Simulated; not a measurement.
# MnIr: parallel and opposed starts, part 2 of 2

Aim: find out whether MnIr carries moments, and which collinear order costs least.

Plane-wave spin-polarised DFT; first run at PBEsol; each input names its own settings.

So far, largest site moment (μB): step 2 (start 1: ferro +) 1.28; step 3 (order 2, typed as antiferro q=(0,0,1/2) +−) 2.29.

In doubt: couplings from runs with rigid moments are approximate, which bears on exchange couplings and what follows from them.

## Step 4: Start 3: antiferro q=(1/2,1/2,1/2) +−

Level of this step: PBEsol; plane-wave spin-polarised DFT, collinear, default PAW files, self-consistent single point.

The density is converged from the given moments; the state reached depends on that start.

The cell is doubled to 4 atoms to hold this order.

This run holds the same structure in another cell (a 4.507 → 9.015 Å, b 4.507 → 8.617 Å, c 9.015 → 8.617 Å, α 34.2 → 17.7°, β 34.2 → 17.1°, γ 34.2 → 17.1°).

Input file input.yaml:

```yaml
crystal:
  lattice:
    - [2.6491934198, 1.529512534, 8.479722839]
    - [0.0, 1.529512534, 8.479722839]
    - [1.3245967099, -0.7647562671, 8.479722839]
  atoms:
    - { symbol: Mn, position: [0.75, 0.5, 0.5], spin: 3.5 }
    - { symbol: Mn, position: [0.25, 0.5, 0.5], spin: -3.5 }
    - { symbol: Ir, position: [0.0, 0.0, 0.0] }
    - { symbol: Ir, position: [0.5, 0.0, 0.0] }
magnetization:
  spin_polarized: true
kpoints:
  mp_grid: { grid: [8, 16, 16] }
hamiltonian:
  xc: pbesol
scf:
  occupations: { method: fermi_dirac, width: 0.05 }
checkpoint:
  write: ground.run
  compress: false
  write_wavefunctions: false
  write_every: 100000
```

The run is started by

```sh
$ dft run input.yaml --threads 2 --pin off --max-ram 5120MiB --backend cpu --events-out ev --progress --plain --runs-dir out
```

Numbers of over 12 decimals in the logs are rounded to 6 here.

The program printed:

```text
[...]
Crystal: 4 atoms, lattice volume = 51.539 Å³
Basis set: ecut = 420 eV, 1031 PW (Γ), FFT grids on a1−a3, a2−a3, a3
Bands: 43, of which v1, the nominal top of the filled ones, is band 32 counted from 1 (31 counted from 0)
Symmetry: 12 space group operations
[...]
k-points: 213 of 2048
[...]
Starting moments: Σ|m| = 7 μB on 2 of 4 sites
[...]
Absolute magnetization: 3.0091 μB (∫|ρ↑−ρ↓|, with the PAW one-centre terms)
[...]
Per-site moments (μB) at R_I (Å): [(1.386820, 1.078316), (-1.386820, 1.078316), (-5.763342946478614e-17, 1.078316), (6.769992469958617e-17, 1.078316)]
Free energy (F): -31335.846155 eV
[...]
Internal energy: -31335.807486 eV  (E = F + TS)
E sigma→0 (E₀):  -31335.826821 eV
Entropy (-TS):   -0.038669 eV (-9.667 meV/atom)
Fermi energy:    22.356730 eV
[...]
[key lines of the parts left out:]
SCF converged after 12 iterations
Magnetization: 0.0000 μB (32.0000 up, 32.0000 down)
```

Wall time 22 s (2 threads of Arm Neoverse V2, shared host); peak memory 0.82 GiB; 43 s of CPU time.

Site moment by atom:

```
atom  site moment (μB)
 Mn1              1.39
 Mn2             -1.39
 Ir3              0.00
 Ir4              0.00
```

The run ends antiferromagnetic, with moments up to 1.39 μB, 8.13 meV an atom below the first run in free energy.

## Step 5: Start 4: antiferro q=(0,1/2,1/2) +−

This order needs a doubled cell of 4 atoms.

This run holds the same structure in another cell (a 9.015 → 4.507 Å, b 8.617 → 9.015 Å, α 17.7 → 17.1°, β 17.1 → 30.1°, γ 17.1 → 34.2°).

input.yaml, the sections that differ from step 4:

```yaml
crystal:
  lattice:
    - [1.3245967099, 0.764756267, 4.2398614195]
    - [-2.6491934198, 1.529512534, 8.479722839]
    - [-1.3245967099, -0.7647562671, 8.479722839]
  atoms:
    - { symbol: Mn, position: [0.5, 0.0, 0.5], spin: 3.5 }
    - { symbol: Mn, position: [0.5, 0.5, 0.5], spin: -3.5 }
    - { symbol: Ir, position: [0.0, 0.0, 0.0] }
    - { symbol: Ir, position: [0.0, 0.5, 0.0] }
kpoints:
  mp_grid: { grid: [16, 8, 16] }
# magnetization, hamiltonian, scf, checkpoint: as in step 4
```

The program printed:

```text
[...]
Crystal: 4 atoms, lattice volume = 51.539 Å³
Basis set: ecut = 420 eV, 1029 PW (Γ), FFT grids on a1, a2−a3, −2a1+a3
Bands: 43, of which v1, the nominal top of the filled ones, is band 32 counted from 1 (31 counted from 0)
Symmetry: 4 space group operations
[...]
k-points: 586 of 2048
[...]
Starting moments: Σ|m| = 7 μB on 2 of 4 sites
[...]
Absolute magnetization: 5.2247 μB (∫|ρ↑−ρ↓|, with the PAW one-centre terms)
[...]
Per-site moments (μB) at R_I (Å): [(2.381010, 1.078316), (-2.381010, 1.078316), (0.048160, 1.078316), (-0.048160, 1.078316)]
Free energy (F): -31336.178203 eV
[...]
Internal energy: -31336.147356 eV  (E = F + TS)
E sigma→0 (E₀):  -31336.162780 eV
Entropy (-TS):   -0.030847 eV (-7.712 meV/atom)
Fermi energy:    22.583785 eV
[...]
[key lines of the parts left out:]
SCF converged after 12 iterations
Magnetization: 0.0000 μB (32.0000 up, 32.0000 down)
```

The job ended after 52 s (2 threads; peak memory 1.6 GiB; 1.7 min of CPU time).

The run ends antiferromagnetic, with moments up to 2.38 μB, 91.1 meV an atom below the first run in free energy.

## Step 6: The states side by side

Lowest of the starts tried; no proof of the ground state. Ranking, by row:

```
                 typed order        final state  order kept  energy over the lowest (meV an atom)  energy (meV a magnetic atom)  largest moment (μB)  net moment (μB a cell)  atoms
  antiferro q=(0,1/2,1/2) +-  antiferromagnetic         yes                                     0                             0                2.381                       0      4
    antiferro q=(0,0,1/2) +-  antiferromagnetic         yes                                 30.74                         61.48                2.291                       0      4
antiferro q=(1/2,1/2,1/2) +-  antiferromagnetic         yes                                 83.01                           166                1.387                       0      4
                     ferro +      ferromagnetic         yes                                 91.14                         182.3                 1.28                   1.272      2
```

## Step 7: Check by the couplings

Couplings from a run on the lowest state (rigid moments), the nearest shells, then any above a tenth of the largest J:

```
 pair  distance (Å)  mean J (meV)  range within the shell (meV)
Mn–Mn          2.65         -25.3                            23
Mn–Mn          4.51         -4.15                           3.1
Mn–Mn          4.59         -1.43                          0.44
Mn–Mn          5.23          4.53                          0.24
Mn–Mn          5.30          3.10                           7.8
Mn–Mn          5.86         -1.01                          0.65
Mn–Mn          6.96        -0.594                          0.82
Mn–Mn          7.01       -0.0579                           1.3
```

With E = −Σ J e·e over ordered pairs, summed pair by pair out to 10.60 Å, the orders cost (meV a magnetic atom):

```
                 typed order  self-consistent  from the couplings
  antiferro q=(0,1/2,1/2) +-              0.0                 0.0
    antiferro q=(0,0,1/2) +-             61.5               -28.5
antiferro q=(1/2,1/2,1/2) +-            166.0               164.3
                     ferro +            182.3               195.1
```

## Step 8: Results

```json
{
 "lowest state found": "antiferromagnetic (typed antiferro q=(0,1/2,1/2) +−)",
 "largest site moment in that state": "2.38 μB",
 "net moment a cell in that state": "0 μB",
 "next state": "antiferromagnetic, 61.5 meV a magnetic atom higher"
}
```

What this shows: Of the runs that finished, the antiferromagnetic state from the start «antiferro q=(0,1/2,1/2) +−» lies lowest, with moments up to 2.38 μB, 61 meV a magnetic atom below the next, another antiferromagnetic state. A coupling run on the lowest state with moments reads a negative rotation (-225 meV a cell at q = (0.44, 0.00, -0.50) of its cell, a point of a coarse mesh), so another order, collinear or not, may lie lower; for orders in the ranking the self-consistent energies outweigh this reading. The couplings rank the orders otherwise than the self-consistent runs; why was not tested.

Caveats: Only free energies at a smearing of 0.05 eV are compared; with states at the Fermi level the differences shift at zero width. Only 4 distinct end states were reached, which is no proof of the ground state: further patterns and wavevectors are not in the ranking. The cell is a computed entry of a database, at its computed volume; whether it is the phase that this substance takes at low temperature was not checked, so the results belong to this structure alone.

[Logs and program files are shortened in this print: banners, set-up blocks, solver, clock and traceback lines can be left out without a mark of their own.]

[Logs are printed without paths, hosts, clocks, repeated set-up lines and the standing remarks that a program may print on its own settings, such as how far it seeks lower states.]

[Hosts, paths, dates, database ids (printed as entryN), source tags and the programs' standing remarks are cut or masked in the printed files.]

[Where a cell is said to come from a database of computed structures, the database is the Materials Project.]
